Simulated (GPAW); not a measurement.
# InP: optical spectrum from first principles

Wanted: where InP starts to absorb, how strongly, and its refractive index. The cell comes from an older database entry, whose edges can differ from later determinations, mostly by under a per cent.

Calculated with GPAW 26.7.0; DFT, LDA, plane-wave PAW (GPAW data sets), scalar-relativistic, RPA, optical limit.

The database entry behind the starting cell differs from later determinations by our own check (0.1 to 0.3 % short, probably kX units), so it need not match the best structure at ambient conditions.

## 1. The structure

It takes space group F-43m (No. 216, cubic). The conventional cell has a = 5.861 Å, b = 5.861 Å, c = 5.861 Å, α = 90.00°, β = 90.00°, γ = 90.00°. Nearest to In lie 4 P at 2.54 Å. P has 4 In at 2.54 Å nearest. Farther neighbours are not listed.

## 2. Ground state

The self-consistent density comes first; it also tells whether there is a gap, which decides the occupations and the need for a Drude term.

This step: DFT, LDA, plane-wave PAW (GPAW data sets), scalar-relativistic, ground state (GPAW 26.7.0).

Input file gs.py:

```python
from ase import Atoms
from ase.dft.bandgap import bandgap
from gpaw import GPAW, PW, FermiDirac

atoms = Atoms(['In', 'P'],
              cell=[[0.000000000000, 2.930500000000, 2.930500000000],
                    [2.930500000000, 0.000000000000, 2.930500000000],
                    [2.930500000000, 2.930500000000, 0.000000000000]],
              scaled_positions=[[0.000000000000, 0.000000000000, 0.000000000000],
                                [0.750000000000, 0.750000000000, 0.750000000000]],
              pbc=[True, True, True])
atoms.calc = GPAW(mode=PW(400), xc='LDA', kpts={'size': (7, 7, 7), 'gamma': True},
                  occupations=FermiDirac(0.05), maxiter=150, txt='gs.txt')
print('energy (eV)', atoms.get_potential_energy())
print('Fermi level (eV)', atoms.calc.get_fermi_level())
print('valence electrons', atoms.calc.get_number_of_electrons())
print('gap (eV)', bandgap(atoms.calc, output=None)[0])
print('direct gap (eV)', bandgap(atoms.calc, direct=True, output=None)[0])
atoms.calc.write('gs.gpw')
```

Launch:

```sh
$ OMP_NUM_THREADS=1 python gs.py
```

Numbers of over 12 decimals in the logs are rounded to 6 here.

The program printed:

```text
__  _  _
 | _ |_)|_||  |
 |__||  | ||/\| - 26.7.0

Versions:
  Python: 3.12.14
  ASE:    3.29.0
  Numpy:  2.5.5
  Scipy:  1.18.1
  Libxc:  7.0.0

Input parameters:
  mode=PW(ecut=400.0),
  kpts=MonkhorstPack(size=(7, 7, 7), gamma=True),
  maxiter=150,
  occupations=Occupations(name='fermi-dirac', width=0.05, fixmagmom=False),
  xc=XC(name='LDA')

Diagonalizing LCAO Hamiltonian
Converting LCAO to pw mode

                     P

       In

Atoms  # Å, Bohr magnetons
|   | symbol |        x |        y |        z |    initial magnetic moments |
| 0 |     In | 0.000000 | 0.000000 | 0.000000 | ( 0.0000,  0.0000,  0.0000) |
| 1 |      P | 4.395750 | 4.395750 | 4.395750 | ( 0.0000,  0.0000,  0.0000) |

Unit cell  # Å
| periodic |        x |        y |        z |  lengths |    angles |
|      yes | 0.000000 | 2.930500 | 2.930500 | 4.144353 | 60.000000 |
|      yes | 2.930500 | 0.000000 | 2.930500 | 4.144353 | 60.000000 |
|      yes | 2.930500 | 2.930500 | 0.000000 | 4.144353 | 60.000000 |

Number of symmetries: 24
Symmetry operations  # r_c * U_cc + t_c -> r_c
|    | kind |            matrix            |
|  0 |  E   |  1, 0, 0,  0, 1, 0,  0, 0, 1 |
|  1 |  σ   |  1, 0, 0,  0, 0, 1,  0, 1, 0 |
|  2 |  σ   |  1, 0,-1,  0, 1,-1,  0, 0,-1 |
|  3 |  C3  |  1, 0,-1,  0, 0,-1,  0, 1,-1 |
|  4 |  C3  |  1,-1, 0,  0,-1, 1,  0,-1, 0 |
|  5 |  σ   |  1,-1, 0,  0,-1, 0,  0,-1, 1 |
|  6 |  σ   |  0, 1, 0,  1, 0, 0,  0, 0, 1 |
|  7 |  C3  |  0, 1, 0,  0, 0, 1,  1, 0, 0 |
|  8 |  C2  |  0, 1,-1,  1, 0,-1,  0, 0,-1 |
|  9 |  S4  |  0, 1,-1,  0, 0,-1,  1, 0,-1 |
| 10 |  C3  |  0, 0, 1,  1, 0, 0,  0, 1, 0 |
| 11 |  σ   |  0, 0, 1,  0, 1, 0,  1, 0, 0 |
| 12 |  S4  |  0, 0,-1,  1, 0,-1,  0, 1,-1 |
| 13 |  C3  |  0, 0,-1,  0, 1,-1,  1, 0,-1 |
| 14 |  S4  |  0,-1, 1,  1,-1, 0,  0,-1, 0 |
| 15 |  C2  |  0,-1, 1,  0,-1, 0,  1,-1, 0 |
| 16 |  C3  |  0,-1, 0,  1,-1, 0,  0,-1, 1 |
| 17 |  S4  |  0,-1, 0,  0,-1, 1,  1,-1, 0 |
| 18 |  S4  | -1, 1, 0, -1, 0, 1, -1, 0, 0 |
| 19 |  C3  | -1, 1, 0, -1, 0, 0, -1, 0, 1 |
| 20 |  C3  | -1, 0, 1, -1, 1, 0, -1, 0, 0 |
| 21 |  S4  | -1, 0, 1, -1, 0, 0, -1, 1, 0 |
| 22 |  σ   | -1, 0, 0, -1, 1, 0, -1, 0, 1 |
| 23 |  C2  | -1, 0, 0, -1, 0, 1, -1, 1, 0 |

BZ-sampling:
  Number of BZ points: 343
  Number of IBZ points: 20

  Monkhorst-Pack size: [7, 7, 7]
  Monkhorst-Pack shift: [0, 0, 0]

K-points  # in reciprocal-cell coordinates
|     |                                coordinates |     weight |
|   0 | (  0.00000000,   0.00000000,   0.00000000) | 0.00291545 |
|   1 | (  0.14285714,   0.14285714,   0.00000000) | 0.01749271 |
|   2 | (  0.14285714,   0.14285714,   0.14285714) | 0.02332362 |
|   3 | (  0.28571429,   0.14285714,   0.14285714) | 0.03498542 |
|   4 | (  0.28571429,   0.28571429,   0.00000000) | 0.01749271 |
|   5 | (  0.28571429,   0.28571429,   0.14285714) | 0.06997085 |
|   6 | (  0.28571429,   0.28571429,   0.28571429) | 0.02332362 |
|   7 | (  0.42857143,  -0.28571429,  -0.28571429) | 0.03498542 |
|   8 | (  0.42857143,   0.28571429,  -0.42857143) | 0.13994169 |
|   9 | (  0.42857143,   0.28571429,  -0.28571429) | 0.06997085 |
| ... |                                            |            |
|  19 | (  0.42857143,   0.42857143,   0.42857143) | 0.02332362 |

Plane wave coefficients: 941
Cutoff: 400.0 eV

Spin-components: 1 (collinear spins)
Bands:           13
Projectors:      11
Spin-degeneracy: 2
Datatype:        complex128

Parallelization:
  kpt:    1
  domain: 1
  band:   1

Density:
  Valence electrons: 18.0
  Components: 1
  Grid points: [20 20 20]
  Charge: 0.0  # |e|

Potential:
  Grid points: [20 20 20]

species:
  In:
    name:    Indium
    id:
    Z:       49.0
    valence: 13
    core:    36
    charge:  0.0  # [|e|]
    compensation charges:
      type: gauss
      rc: 0.36  # [Å]
      lmax: 2
    cutoffs:
      filter: 2.09  # [Å]
      core: 2.48  # [Å]
    projectors
    | kind |    occ | energy [eV] | rcut [Å] |
    |   5s |  2.000 |      -8.474 |    1.185 |
    |   5p |  1.000 |      -2.700 |    1.244 |
    |   4d | 10.000 |     -18.723 |    1.148 |
    |    s |        |      18.738 |    1.185 |
    |    p |        |      24.512 |    1.244 |
    |    d |        |       8.489 |    1.148 |

    Using partial waves for In as LCAO basis

  P:
    name:    Phosphorus
    id:
    Z:       15.0
    valence: 5
    core:    10
    charge:  0.0  # [|e|]
    compensation charges:
      type: gauss
      rc: 0.30  # [Å]
      lmax: 2
    cutoffs:
      filter: 1.69  # [Å]
      core: 1.81  # [Å]
    projectors
    | kind |    occ | energy [eV] | rcut [Å] |
    |   3s |  2.000 |     -14.015 |    0.953 |
    |   3p |  3.000 |      -5.596 |    0.953 |
    |    s |        |      13.197 |    0.953 |
    |    p |        |      21.615 |    0.953 |
    |    d |        |       0.000 |    0.953 |

    Using partial waves for P as LCAO basis

Reference energy: -169106.896229  # eV

eigensolver:
  PPCG
  Converge bands: occupied
  niter=2

density mixing:
  MSR1-Mixer
  Pratt-step length: 0.05
  Maximum mixing coefficient: 0.75
  Old densities: 10
  SVD Regularization: 0.005
  Good broyden scale: 1.0
  Trust region scale: 1.0
  Backstep threshold: 4.0
  History deletion threshold: 6.0
  Fourier metric: weight=20.0, sigma=0.015

occupation numbers:
  Fermi-Dirac:
    width: 0.0500  # eV

poisson solver:
  ecut: 3200.0  # eV

xc functional:
  name: None

convergence criteria:
- Maximum [total energy] change in last 3 cyles: 0.0005 eV / valence electron
- Maximum integral of absolute [dens]ity change: 0.0001 electrons / valence electron
- Maximum integral of absolute [eigenst]ate change: 4e-08 eV^2 / valence electron
maximum number of iterations: 150

SCF iterations
|iter     |      energy | eigst |  dens |
|iter:   1||  -10.124206 | -0.31 |       |
|iter:   2||  -10.051819 | -2.14 | -1.13 |
|iter:   3||   -9.759368 | -1.63 | -1.17 |
|iter:   4||   -9.751637 | -3.12 | -1.73 |
|iter:   5||   -9.750976c| -3.85 | -2.29 |
|iter:   6||   -9.750998c| -5.09 | -2.96 |
|iter:   7||   -9.751001c| -6.20 | -3.53 |
|iter:   8||   -9.751001c| -7.43c| -4.35c|

Converged in 8 steps
SCF loop duration: 3.266 s (0.408 s/step)
Energy contributions relative to reference atoms: (reference = -169106.896229)

Energy contributions:
  Kinetic:          20.475852
  Coulomb:         -19.033230
  Zero:              0.282592
  External:          0.000000
  Xc:              -11.476189
  Entropy:          -0.000053
  Spinorbit:         0.000000
  ----------------------------
  Free energy:      -9.751027
  Extrapolated:     -9.751001

dipole moment: (-17.011254, -17.011254, -17.011254)  # |e|*Ang

Fermi level: 4.942
Eigenvalues  # (at kpt = [0.000, 0.000, 0.000])
| band index |      eig [eV] | occ [0-2] |
|          0 |        -9.398 |     2.000 |
|          1 |        -9.398 |     2.000 |
|          2 |        -9.398 |     2.000 |
|          3 |        -9.240 |     2.000 |
|          4 |        -9.240 |     2.000 |
|          5 |        -6.891 |     2.000 |
|          6 |         4.677 |     1.990 |
|          7 |         4.677 |     1.990 |
|          8 |         4.677 |     1.990 |
|          9 |         5.149 |     0.031 |
|         10 |         8.608 |     0.000 |
|         11 |         8.608 |     0.000 |
|         12 |         8.608 |     0.000 |

Gap: 0.472 eV
Transition (v -> c):
  (s=0, k=0, n=8, [0.00, 0.00, 0.00]) -> (s=0, k=0, n=9, [0.00, 0.00, 0.00])
No difference between direct/indirect transitions

--- standard output ---
energy (eV) -9.751001
Fermi level (eV) 4.941848
valence electrons 18.0
gap (eV) 0.471787
direct gap (eV) 0.471787
```

It took 4.7 s on 1 thread of Arm Neoverse V1, shared host; peak memory 0.13 GiB.

This step gave:

| Item | Value |
| --- | --- |
| energy | -9.751 eV |
| Fermi energy | 4.942 eV |
| gap on the k-mesh | 0.4718 eV |
| direct gap on the mesh | 0.4718 eV |
| electrons | 18 |

There is a gap, 0.47 eV on this mesh (points off the mesh can give less), so no carriers' term is needed.

## 3. Bands for the response

The response needs many more empty bands than the density does.

This step: DFT, LDA, plane-wave PAW (GPAW data sets), scalar-relativistic, bands at fixed density (GPAW 26.7.0).

Input file nscf.py:

```python
from ase.dft.bandgap import bandgap
from gpaw import GPAW, FermiDirac

calc = GPAW('gs.gpw').fixed_density(kpts={'size': (16, 16, 16), 'gamma': True}, nbands=41, convergence={'bands': 35},
                                    occupations=FermiDirac(0.001), txt='nscf.txt')
print('gap (eV)', bandgap(calc, output=None)[0])
print('direct gap (eV)', bandgap(calc, direct=True, output=None)[0])
print('top band over the Fermi level (eV)', min(calc.get_eigenvalues(kpt=k)[34] for k in range(len(calc.get_ibz_k_points()))) - calc.get_fermi_level())
calc.write('full.gpw', mode='all')
```

Launch:

```sh
$ OMP_NUM_THREADS=1 python nscf.py
```

The program printed:

```text
Diagonalizing LCAO Hamiltonian
Converting LCAO to pw mode
convergence criteria:
- Maximum integral of absolute [eigenst]ate change: 4e-08 eV^2 / valence electron
maximum number of iterations: 150

SCF iterations
|iter     |      energy | eigst |  dens |
|iter:   1||             | +3.40 |       |
|iter:   2||             | +1.94 |       |
|iter:   3||             | +0.96 |       |
|iter:   4||             | +0.05 |       |
|iter:   5||             | -0.73 |       |
|iter:   6||             | -1.46 |       |
|iter:   7||             | -2.15 |       |
|iter:   8||             | -2.79 |       |
|iter:   9||             | -3.49 |       |
|iter:  10||             | -4.12 |       |
|iter:  11||             | -4.78 |       |
|iter:  12||             | -5.40 |       |
|iter:  13||             | -6.05 |       |
|iter:  14||             | -6.63 |       |
|iter:  15||             | -7.22 |       |
|iter:  16||             | -7.73c|       |
SCF steps: 16
  __  _  _
 | _ |_)|_||  |
 |__||  | ||/\| - 26.7.0

Versions:
  Python: 3.12.14
  ASE:    3.29.0
  Numpy:  2.5.5
  Scipy:  1.18.1
  Libxc:  7.0.0

Input parameters:
  mode=PW(ecut=400.0),
  convergence={'bands': 35},
  gpts=array([20, 20, 20]),
  kpts=MonkhorstPack(size=(16, 16, 16), gamma=True),
  maxiter=150,
  nbands=41,
  occupations=Occupations(name='fermi-dirac', width=0.001, fixmagmom=False),
  parallel={},
  xc=XC(name='LDA')

--- standard output ---
gap (eV) 0.471787
direct gap (eV) 0.471787
top band over the Fermi level (eV) 29.503343
```

It took 2.1 min on 1 thread; peak memory 0.25 GiB.

## 4. Dielectric function, RPA

Transitions between filled and empty bands, summed over the zone, give the optical response, so mesh, band count and broadening shape it.

The induced potential is part of this response.

This step: DFT, LDA, plane-wave PAW (GPAW data sets), scalar-relativistic, RPA, optical limit (GPAW 26.7.0).

Input file df.py:

```python
from gpaw.response.df import DielectricFunction

df = DielectricFunction('full.gpw', frequencies={'type': 'nonlinear', 'domega0': 0.03, 'omega2': 8},
                        ecut=50,
                        eta=0.1,
                        nbands=35,
                        txt='df.txt')
for direction in ['x']:
    df.get_dielectric_function(xc='RPA', direction=direction, filename=f'df_{direction}.csv')
```

Launch:

```sh
$ OMP_NUM_THREADS=1 python df.py
```

The program printed:

```text
Using integrator: PointIntegrator
NonLinearFrequencyDescriptor(from 0.000 to 49.084 eV, 463 points)
Nonperiodic BCs:  [False False False]
Using integrator: PointIntegrator
NonLinearFrequencyDescriptor(from 0.000 to 49.084 eV, 463 points)
Nonperiodic BCs:  [False False False]

Calculating chi0 body with:
    Ground state adapter containing:
    Number of spins: 1
    Number of kpoints: 4096
    Number of irreducible kpoints: 145
    Number of completely occupied states: 9
    Number of partially occupied states: 9

    Linear response parametrization:
    q_c: [0.0, 0.0, 0.0]
    Number of frequency points: 463
    Planewave cutoff: 50.0
    Number of bands: 35
    Number of planewaves: 51
    Broadening (eta): 0.1

Integrating chi0 body.

Symmetries of q_c:
    Direct symmetries (Uq -> q): 24
    Indirect symmetries (TUq -> q): 24
In total 48 allowed symmetries.

145 groups of equivalent kpoints. 96.4599609375% reduction.

Integral kind: spectral function

Calculating chi0 optical extensions with:
    Ground state adapter containing:
    Number of spins: 1
    Number of kpoints: 4096
    Number of irreducible kpoints: 145
    Number of completely occupied states: 9
    Number of partially occupied states: 9

    Linear response parametrization:
    Number of frequency points: 463
    Planewave cutoff: 50.0
    Number of bands: 35
    Number of planewaves: 51
    Broadening (eta): 0.1
Integrating chi0 head and wings.

Symmetries of q_c:
    Direct symmetries (Uq -> q): 24
    Indirect symmetries (TUq -> q): 24
In total 48 allowed symmetries.

145 groups of equivalent kpoints. 96.4599609375% reduction.

Integral kind: spectral function wings
```

Wall time 15 s (1 thread); peak memory 0.28 GiB.

This step gave:

| Item | Value |
| --- | --- |
| electronic dielectric constant ε∞, mean over x, y and z (by symmetry where fewer were run) | 12.66 |
| centre of weight of the strongest loss peak in the window | 14.37 eV |

Some rows of df_x.csv (energy; Re and Im without local fields; Re and Im with them):

```text
0.000000, 13.775015, -0.000000, 12.655715, -0.000000
0.651243, 11.825752, 1.220539, 10.650894, 1.208723
1.347938, 13.657011, 2.518195, 12.306419, 2.436467
2.095014, 15.809741, 5.774420, 14.059487, 5.343087
2.898142, 9.443830, 10.154541, 7.905493, 9.541909
3.763875, 15.604766, 14.483763, 12.238285, 11.152747
4.699832, -5.504984, 12.575157, -4.555602, 11.592587
5.714917, -5.747846, 8.837718, -3.729336, 8.044811
6.819608, -4.478969, 3.960851, -3.615642, 4.150409
8.026317, -2.635058, 2.674376, -1.815633, 2.615943
9.349861, -1.799425, 1.463998, -1.367141, 1.546592
10.808071, -1.104115, 0.649017, -0.966012, 0.785645
12.422601, -0.540127, 0.480493, -0.353560, 0.538674
14.220012, -0.069231, 0.247522, 0.023827, 0.336914
16.233242, 0.292457, 0.299473, 0.376254, 0.375557
18.503643, 0.421956, 0.319654, 0.410783, 0.307256
21.083856, 0.475762, 0.166981, 0.515592, 0.237489
24.041937, 0.660943, 0.138546, 0.649655, 0.167885
27.467452, 0.675977, 0.132708, 0.680465, 0.142486
```

The Im ε, E ∥ x has structure finer than the step of the table below, so its rows give means over 1 eV, whole bins alone (the curve runs from 0 to 29.5 eV). Peaks (eV: height): 0.5: 3.72, 2.7: 12.1, 4.2: 18.8, 5.6: 9.68.

Sum at mesh points, not converged in k; values under the direct gap are tails of Lorentzian lines. Table of Im ε, E ∥ x by photon energy; means over each step:

| photon energy (eV) | Im ε, E ∥ x |
| --- | --- |
| 1 | 2.06 |
| 2 | 5.90 |
| 3 | 9.27 |
| 4 | 14.5 |
| 5 | 9.73 |
| 6 | 6.82 |
| 7 | 3.86 |
| 8 | 2.44 |
| 9 | 1.69 |
| 10 | 1.26 |
| 11 | 0.808 |
| 12 | 0.567 |
| 13 | 0.498 |
| 14 | 0.378 |
| 15 | 0.301 |
| 16 | 0.353 |
| 17 | 0.363 |
| 18 | 0.332 |
| 19 | 0.316 |
| 20 | 0.278 |
| 21 | 0.237 |
| 22 | 0.200 |
| 23 | 0.185 |
| 24 | 0.163 |
| 25 | 0.187 |
| 26 | 0.190 |
| 27 | 0.161 |
| 28 | 0.138 |

The reflectivity at normal incidence, E ∥ x has structure finer than the step of the table below, so its rows give means over 1 eV, whole bins alone (the curve runs from 0 to 29.5 eV). Peaks (eV: height): 2.7: 39.9, 4.6: 55.9, 6.8: 54.0, 8.8: 52.8, 10.8: 50.1.

Sum at mesh points, not converged in k. Reflectivity at normal incidence, E ∥ x against photon energy; means over each step:

| photon energy (eV) | reflectivity at normal incidence, E ∥ x (%) |
| --- | --- |
| 1 | 30.5 |
| 2 | 35.5 |
| 3 | 35.3 |
| 4 | 44.2 |
| 5 | 47.9 |
| 6 | 49.5 |
| 7 | 51.0 |
| 8 | 47.4 |
| 9 | 47.3 |
| 10 | 44.7 |
| 11 | 46.8 |
| 12 | 40.7 |
| 13 | 30.3 |
| 14 | 25.5 |
| 15 | 14.9 |
| 16 | 7.15 |
| 17 | 7.08 |
| 18 | 5.51 |
| 19 | 4.46 |
| 20 | 4.41 |
| 21 | 3.30 |
| 22 | 2.57 |
| 23 | 1.99 |
| 24 | 1.44 |
| 25 | 1.28 |
| 26 | 1.27 |
| 27 | 1.23 |
| 28 | 0.940 |

Sum at mesh points, not converged in k; values under the direct gap are tails of Lorentzian lines. Loss function −Im 1/ε at q → 0, E ∥ x against energy loss; read off at these points:

energy loss (eV), loss function −Im 1/ε at q → 0, E ∥ x and a bar:
```
      0.0       0.00 
      1.0       0.02 
      2.0       0.03 
      3.0       0.06 #
      4.0       0.05 #
      5.0       0.12 #
      6.0       0.12 #
      7.0       0.16 ##
      8.0       0.26 ###
      9.0       0.33 ###
     10.0       0.43 ####
     11.0       0.62 ######
     12.0       1.04 ###########
     13.0       1.93 ####################
     14.0       2.71 ############################
     14.2       2.95 ##############################
     15.0       2.87 #############################
     16.0       1.50 ###############
     17.0       1.46 ###############
     18.0       1.15 ############
     19.0       0.95 ##########
     20.0       0.99 ##########
     21.0       0.74 ########
     22.0       0.59 ######
     23.0       0.48 #####
     24.0       0.37 ####
     25.0       0.41 ####
     26.0       0.40 ####
     27.0       0.34 ###
     28.0       0.27 ###
     29.0       0.23 ##
```

The Im ε, E ∥ x has structure finer than the step of the table below, so its rows give means over 1 eV, whole bins alone (the curve runs from 0 to 29.5 eV). Peaks (eV: height): without local fields 2.7: 13.1, 4.2: 23.6, 5.5: 12.0; with local fields 0.5: 3.72, 2.7: 12.1, 4.2: 18.8, 5.6: 9.68.

Sum at mesh points, not converged in k; values under the direct gap are tails of Lorentzian lines. Table of Im ε, E ∥ x by photon energy; means over each step:

| photon energy (eV) | without local fields | with local fields |
| --- | --- | --- |
| 1 | 2.10 | 2.06 |
| 2 | 6.34 | 5.90 |
| 3 | 10.1 | 9.27 |
| 4 | 18.0 | 14.5 |
| 5 | 11.4 | 9.73 |
| 6 | 7.51 | 6.82 |
| 7 | 3.85 | 3.86 |
| 8 | 2.43 | 2.44 |
| 9 | 1.56 | 1.69 |
| 10 | 1.11 | 1.26 |
| 11 | 0.678 | 0.808 |
| 12 | 0.523 | 0.567 |
| 13 | 0.407 | 0.498 |
| 14 | 0.259 | 0.378 |
| 15 | 0.209 | 0.301 |
| 16 | 0.276 | 0.353 |
| 17 | 0.267 | 0.363 |
| 18 | 0.279 | 0.332 |
| 19 | 0.329 | 0.316 |
| 20 | 0.231 | 0.278 |
| 21 | 0.178 | 0.237 |
| 22 | 0.157 | 0.200 |
| 23 | 0.157 | 0.185 |
| 24 | 0.136 | 0.163 |
| 25 | 0.179 | 0.187 |
| 26 | 0.183 | 0.190 |
| 27 | 0.150 | 0.161 |
| 28 | 0.136 | 0.138 |

From ε follow the optical constants at some laser and lamp lines:

| wavelength (nm) | n | k | R (%) | 1/α |
| --- | --- | --- | --- | --- |
| 1064 | 3.35 | 0.335 | 29.6 | 253 nm |
| 800 | 3.55 | 0.366 | 31.9 | 174 nm |
| 532 | 3.78 | 1.314 | 38.5 | 32 nm |
| 405 | 3.15 | 1.442 | 34.7 | 22 nm |
| 365 | 3.17 | 1.156 | 32.3 | 25 nm |
| 248 | 1.57 | 2.338 | 47.9 | 8.4 nm |
| 193 | 1.19 | 2.111 | 48.5 | 7.3 nm |

Below the direct gap, k and the depth come from the tails of the Lorentzian lines, not from transitions.

Rows near the edge hang on the gap, which this functional as a rule makes too small, and phonon-assisted absorption is left out.

## 5. Results

```yaml
electronic_dielectric_constant_eps_infinity_mean_over_x_y_and_z_by_symmetry_where_fewer_were_run_rpa: 12.7
centre_of_weight_of_the_strongest_loss_peak_in_the_window_first_axis: 14.4 eV
```

In words: At this level (LDA, RPA) InP has ε∞ = 12.7 and n = 3.43 at 1550 nm. On the mesh the gap is 0.47 eV and the least direct gap 0.47 eV. Local fields change the static value along x from 13.78 to 12.66 (-8 %). Excitons and phonon-assisted transitions are missing; LDA gaps are as a rule too small, which pulls the onset down and ε∞ up. Spin-orbit coupling is left out although heavy atoms are present. The curves end at 29 eV, about where the summed bands run out. The sum runs over mesh points 0.12 Å⁻¹ apart with no interpolation, so peaks are partly noise of the mesh; over so small a direct gap single mesh points weigh heavily, so ε∞, n and their changes from run to run can be far off.

[Machine, clock and banner lines and Python warnings are left out of the logs.]

[Logs are printed without paths, hosts, clocks, repeated set-up lines and the standing remarks that a program may print on its own settings, such as how far it seeks lower states.]

[Hosts, paths, dates, database ids (printed as entryN), source tags and the programs' standing remarks are cut or masked in the printed files.]
